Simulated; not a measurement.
# The self-interstitial O_i (4-fold void) in TiO2 (Pbcn) at charge −2, part 2 of 2

Wanted: the geometry of O_i (4-fold void) at charge −2 in TiO2 (Pbcn), and the states that it brings. We take a cell of 96 host atoms with 1 O put in.

Plane-wave PAW DFT, r2SCAN; relaxation and single points of a defect supercell at fixed charge in a uniform background.

So far: The structure; Relaxing the atoms, r2SCAN.

## (3) Levels and charges at this geometry

Level of this step: plane-wave PAW DFT, r2SCAN; single point of a charged defect supercell on the structure relaxed with r2SCAN; PAW set soft_1.

The relaxed structure is kept and the sampling changed to a 2×2×2 shifted mesh. This run also reports how far each state near the gap is spread.

The sampling is now a 2×2×2 shifted mesh.

Contents of qm2.point/input.yaml:

```yaml
crystal:
  checkpoint: "../qm2.relax.run"
  host: checkpoint
total_charge: -2
basis:
  ecutwfc: 500
  xc_grid: 2
hamiltonian:
  xc: r2scan
  pseudopotentials: { kind: paw, paw: { folder: soft_1 } }
kpoints:
  mp_grid: { grid: [2, 2, 2], shift: [0.5, 0.5, 0.5] }
scf:
  occupations: { method: fermi_dirac, width: 0.01 }
  max_iter: 100
output:
  forces: true
  eigenvalues: true
  charged_corrections:
    epsilon: [8.12, 6.56, 7.66]
    static_epsilon: [96.87, 32.6, 88.33]
    defect_position: [0.312369, 0.062218, 0.378465]
  eigenstates: { localisation: true }
  populations: true
  band_densities: [{ bands: [v1, v1] }, { bands: [c1, c1] }]
  write_density: true
  write_potential: true
  volumetric_format: npy
checkpoint:
  read: "../qm2.relax.run"
  write: "../qm2.point.run"
  compress: false
  write_wavefunctions: false
  write_every: 100000
```

Command:

```sh
$ dft run input.yaml --threads 10 --pin off --max-ram 37683MiB --backend cuda --events-out ev --progress --plain --runs-dir out
```

Numbers of over 12 decimals in the logs are rounded to 6 here.

What it wrote:

```text
[...]
crystal.checkpoint: the structure is that of <dir>, a `relax` run, at its step 10: its result, under r2scan at a charge of -2 e; 97 atoms read, 0 with a starting moment; crystal.structure_sha256 for this input is
[...]
GPU FFT provider: cuFFT
GPU libraries: cuBLAS 13.8.2, cuFFT 12.4.0, cuSOLVER 12.3.4
Crystal: 97 atoms, lattice volume = 981.528 Å³
Basis set: ecut = 500 eV, 24899 PW (Γ), exchange–correlation on 144×162×144 points (8 copies of the dense FFT grid, shifted against one another)
Bands: 485, of which v1, the nominal top of the filled ones, is band 388 counted from 1 (387 counted from 0)
Symmetry: 1 space group operations
[...]
k-points: 4 of 8 (time reversal used)
[...]
Stability of the state it starts from, as read at its close in the unpolarized treatment: not read negative (Ritz values of 1 − χ₀K, real part plus size of imaginary part, from 0.93 to 1.2, by its mixing steps under no symmetry)
[...]
GPU buffer pool allocated for 419904 grid points (all kernels)
[...]
SCF iter   6: F=-117223.872366 eV  HF=-117223.872366 eV  |F-HF|=4.72e-8  |Δ(HF+E_count)|=   1.49e-8  Δρ=2.58e-6  dr2=7.32e-8  dr2_τ=6.31e-9  ethr=1.29e-11  ⟨swp⟩=10.0  Hψ=16968  notcnv=0
SCF 1 converged in 6 iterations: F = -117223.872366 eV  dr2 = 7.32e-8
[...]
SCF converged after 6 iterations
Free energy (F): -117223.872366 eV
[...]
Internal energy: -117223.872366 eV  (E = F + TS)
E sigma→0 (E₀):  -117223.872366 eV
Fermi energy:    10.654499 eV
[...]
--- Forces (eV/Å), atoms counted from 1 ---
  atom   1  Ti    -0.00468134    -0.01544776     0.00630245
  atom   2  Ti     0.00777553    -0.01268440    -0.00335184
  [... 1 atom left out ...]
  atom   4  Ti     0.00300719     0.01615726     0.00172291
  [... 4 atoms left out ...]
  atom   9  O     -0.00625162    -0.00758209    -0.00107803
  atom  10  O      0.00539854     0.00366131    -0.01002572
  [... 1 atom left out ...]
  atom  12  O      0.00725704    -0.00878648    -0.00306801
  [... 2 atoms left out ...]
  atom  15  Ti    -0.00117489     0.01067637    -0.00245452
  [... 7 atoms left out ...]
  atom  23  O      0.00535730     0.00105492    -0.00494233
  [... 1 atom left out ...]
  atom  25  Ti    -0.00183538     0.01709797    -0.00484502
  [... 5 atoms left out ...]
  atom  31  O      0.01076795    -0.00596077    -0.00208624
  [... 20 atoms left out ...]
  atom  52  Ti    -0.00471399     0.00351722     0.00584113
  [... 44 atoms left out ...]
  atom  97  O     -0.00035888    -0.01398610     0.00229465
  max |Σ_I F_I| component: 8.50e-3 eV/Å
[...]
F Makov-Payne    = n/a  (the rows are of the electrons' constant alone; dft place-levels tells what screens the charge)
[...]
--- Band table (eV) ---
[...]
[... further k-points left out ...]
--- Löwdin populations: 97 sites ---
  site symbol       q [e]
     0     Ti     10.5238
     1     Ti     10.5356
  [... 1 atom left out ...]
     3     Ti     10.5396
  [... 4 atoms left out ...]
     8      O      6.7120
     9      O      6.6841
  [... 1 atom left out ...]
    11      O      6.7122
  [... 2 atoms left out ...]
    14     Ti     10.5358
  [... 7 atoms left out ...]
    22      O      6.6848
  [... 1 atom left out ...]
    24     Ti     10.5771
  [... 5 atoms left out ...]
    30      O      6.6186
  [... 20 atoms left out ...]
    51     Ti     10.5398
  [... 44 atoms left out ...]
    96      O      6.6182
  spilling = 0.003287 (of n_electrons = 776.000000)
--- Band densities, each state counted as filled ---
  window                                       electrons  max residual (eV)  cut levels
  bands: [v1, v1]                               2.000000             1.9e-9           0
  bands: [c1, c1]                               2.000000             1.0e-4           0
```

The job ended after 7.6 s (1 × NVIDIA H100 80GB HBM3 with 10 threads of AMD EPYC 7R13 (Zen 3), shared host; peak memory 2.9 GiB; 37 s of CPU time).

The column dr2 measures how far the density is from self-consistency, as an energy; F and HF (Harris–Foulkes) agree once it is small.

Under r2SCAN at a 2×2×2 shifted mesh the largest force component on this structure is 0.02 eV/Å.

States next to the filling edge at the first k-point, on the run's own zero (eigenstates.tsv). The participation number counts the atoms that a state is spread over, of 97; bands count from 0.

| spin | band | energy (eV) | occupation | participation | largest share on | share |
| --- | --- | --- | --- | --- | --- | --- |
| both | 382 | 8.511 | 2.00 | 39.3 | O55 | 0.08 |
| both | 383 | 8.556 | 2.00 | 30.8 | O71 | 0.08 |
| both | 384 | 8.634 | 2.00 | 29.7 | O30 | 0.08 |
| both | 385 | 8.706 | 2.00 | 8.8 | O57 | 0.24 |
| both | 386 | 8.863 | 2.00 | 16.1 | O23 | 0.13 |
| both | 387 | 9.530 | 2.00 | 5.3 | O97 | 0.40 |
| both | 388 | 11.778 | 0.00 | 30.6 | Ti4 | 0.07 |
| both | 389 | 11.810 | 0.00 | 35.8 | Ti1 | 0.06 |
| both | 390 | 11.846 | 0.00 | 32.6 | Ti4 | 0.07 |
| both | 391 | 11.867 | 0.00 | 36.9 | Ti76 | 0.06 |
| both | 392 | 11.880 | 0.00 | 33.2 | Ti39 | 0.06 |

Under r2SCAN at the first k-point of a 2×2×2 shifted mesh, the highest filled state is spread over 5 of 97 atoms, and the lowest empty one, 2.25 eV above it, is spread over 31 of 97 atoms.

Löwdin populations of the atoms near the centre, and their excess over far atoms of the same element, which can also hold differences between inequivalent host sites (the log counts sites from 0):

| atom | distance from the centre (Å) | electrons | excess |
| --- | --- | --- | --- |
| O97 | 0.77 | 6.618 | -0.102 |
| Ti52 | 1.36 | 10.540 | 0.010 |
| O9 | 1.85 | 6.712 | -0.008 |
| O23 | 1.94 | 6.685 | -0.035 |
| O31 | 2.15 | 6.619 | -0.102 |
| O12 | 2.38 | 6.712 | -0.008 |
| Ti25 | 2.47 | 10.577 | 0.047 |
| Ti4 | 2.48 | 10.540 | 0.010 |

Smooth density of the highest filled band in the ac plane at fractional y = 0.062, through the centre, with atoms of Ti and O within 0.45 Å of it.

Ten steps, logarithmic in the rise over the least value, from '0' (0.00 Å⁻³) to '9' (0.22 Å⁻³), each cell a mean:
```
0000000000000000000012100
0000000000001100000000000
1000000000001100000000001
1000000000000100000000001
0000000000000000110000000
0010000000000112321000000
0122100000000145431000000
0012100000120034210000000
0000000001453001000000000
0000000246774100000000210
0000000379964100000001320
0000122158711000000002310
0002466523300000000001100
1114689730100000000000001
3333577532233210000000013
2211269864322200000000001
0011268863100000000000000
0156425531000002200000000
2489720100000013200000001
4788630000000022100000001
4662210000000001000000001
1331000000000000000000220
0000000012200000000123551
0000000001210000000134431
```
Columns run along a (9.1 Å), rows up along c (9.8 Å). Atoms in or near the plane, at fractional coordinates: Ti at (0.04, 0.38), O at (0.10, 0.19), O at (0.39, 0.04), Ti at (0.00, 0.87), O at (0.12, 0.71), O at (0.40, 0.56), Ti at (0.46, 0.37), O at (0.61, 0.21), O at (0.88, 0.04), Ti at (0.51, 0.88), O at (0.62, 0.71), O at (0.89, 0.54).

Smooth density of the lowest empty band in the ac plane at fractional y = 0.062, through the centre, with atoms of Ti and O within 0.45 Å of it.

Ten steps, logarithmic in the rise over the least value, from '0' (0.00 Å⁻³) to '9' (0.11 Å⁻³), each cell a mean:
```
2100000000012210000001101
4200000000135420000000124
5300000000035541000000146
6410000000015531000000135
4210000000013210000000013
1101000000001001100000001
0122100000000002200000000
0121011110010012101100000
0000122210121000001100000
0000122111442000001100000
0001122112431000000001210
0111111001110000000001100
2432101100243210000000001
7864101112586431000000135
9985211124899742000000247
8973221024799741000000246
5641111013565310000000123
1210001111231000000000001
0122001211100012100000000
2452112221000011001100000
2331112210000000001100000
1100121110110000001100100
0000111012310000000001210
0000000012100000000002200
```
Columns run along a (9.1 Å), rows up along c (9.8 Å). Atoms in or near the plane, at fractional coordinates: Ti at (0.04, 0.38), O at (0.10, 0.19), O at (0.39, 0.04), Ti at (0.00, 0.87), O at (0.12, 0.71), O at (0.40, 0.56), Ti at (0.46, 0.37), O at (0.61, 0.21), O at (0.88, 0.04), Ti at (0.51, 0.88), O at (0.62, 0.71), O at (0.89, 0.54).

Electrostatic potential energy in the ac plane at fractional y = 0.062, through the centre, with atoms of Ti and O within 0.45 Å of it. With pseudopotentials it is smooth inside the atoms' cores, unlike the true potential.

Values in eV, 13 rows by 16 columns, each cell a mean:
```
-10   5  13  15  15  12   3  -7 -13   2  13  15  15  10   0  -8
-31  -8  11  15  15  13   2 -26 -32 -14  10  15  15  13  -2 -29
-11   0   8  15  15  14   9  -5 -10  -3   5  15  15  14   7  -8
  7 -24 -24   7  12  13  13  12   9 -24 -26   6  13  13  13  12
 13  -1  -3   8   8   9   5  11  13   2  -1   6   6  10  11  14
 13  13  13  11  11  -6 -29 -10  13  14  12   8   8  -9 -26  -2
  1   3  11  14  14   9  -7  -1   8  13  14  14  14   2 -14   0
-31 -27   0   4   0   7 -16 -29 -19   7  14  16  16  15  10 -12
-28 -23   2   4   0   6 -19 -31 -22   6  14  16  16  15  11  -9
  4  -8   2  14  14  12   6   1   3 -12  -7  12  14  14  14  11
  3 -27 -18  10  10  12  13  13   8 -21 -18   6   7  11  14  14
 13   6   8   9   8   2  -6   9  14  12  11   8   6   2  -3  11
 12  13  14  12  12 -13 -29  -3  11  13  14  13  12 -16 -29  -1
```
Columns run along a (9.1 Å; values clipped at the 3rd and 97th percentile), rows up along c (9.8 Å). Atoms in or near the plane, at fractional coordinates: Ti at (0.04, 0.38), O at (0.10, 0.19), O at (0.39, 0.04), Ti at (0.00, 0.87), O at (0.12, 0.71), O at (0.40, 0.56), Ti at (0.46, 0.37), O at (0.61, 0.21), O at (0.88, 0.04), Ti at (0.51, 0.88), O at (0.62, 0.71), O at (0.89, 0.54).

From the caveats of place-levels on the r2SCAN run of this state at a 2×2×2 shifted mesh, each cut to its opening words:

- charge −2: it parts from the run at its places by a charge that spreads by about 2.8 Å along one vector (1.6 Å or more is wide), by its potential at epsilon [8.12, 6.56, [...]
- charge −2: the far atoms show a dipole or second moment of the defect's charge, for which the correction takes or leaves out 0.103 eV: further moments aren't read, and [...]

## (4) What came out

| Quantity | Value |
| --- | --- |
| charge | −2 |
| total moment | none, the run has no spin polarisation |
| energy gained in the first finished relaxation of this state as set up | 9.04 eV, from the start as set up |
| largest displacement from the places given at the start | 0.77 Å |
| neighbours of O97 | Ti 1.89, Ti 2.01, Ti 2.02, O 2.14, O 2.14, O 2.34, O 2.34 Å |
| highest filled state at the first k-point | spread over 5 of 97 atoms |
| lowest empty state at the first k-point | 2.25 eV above it, spread over 31 of 97 atoms |

At charge −2 the cell relaxes by 9.04 eV from its start (a figure that depends in part on that start) in its first finished relaxation; after the last one (r2SCAN) atoms stand up to 0.77 Å from the places given at the start; at the first k-point the highest filled state is spread over 5 of 97 atoms and the lowest empty one lies 2.25 eV above it. place-levels (r2SCAN) holds charge −2 at 0 μB (lowest) and 2 μB (1.42 eV over the lowest), and puts (−1/−2) at 1.47 eV (no change of the lowest state) above the valence top, with a gap of 3.05 eV. The energy fell by 9.037 eV from the randomly displaced start; against the sites as typed, O97 ends farthest off, by 0.77 Å, once the mean shift is taken out. O97 ends 0.77 Å from where it was put, so the defect's name tells the start alone. Against a neutral run at the same places, place-levels reads the difference in charge as wide (2.81 Å where it is widest against the cell, wide from 1.57 Å); the carrier so read can be that of either run. Limits: r2SCAN makes the gap too small and tends to spread out bound carriers.

[Logs are printed without paths, hosts, clocks, repeated set-up lines and the standing remarks that a program may print on its own settings, such as how far it seeks lower states.]

[Hosts, paths, dates, database ids (printed as entryN), source tags and the programs' standing remarks are cut or masked in the printed files.]

[A defect's name tells the site on which it was built; relaxed atoms can leave that site.]

[For some hosts the program warned that the k-mesh of the response run may be too coarse for force constants and the static dielectric constant; such warnings are not shown here.]
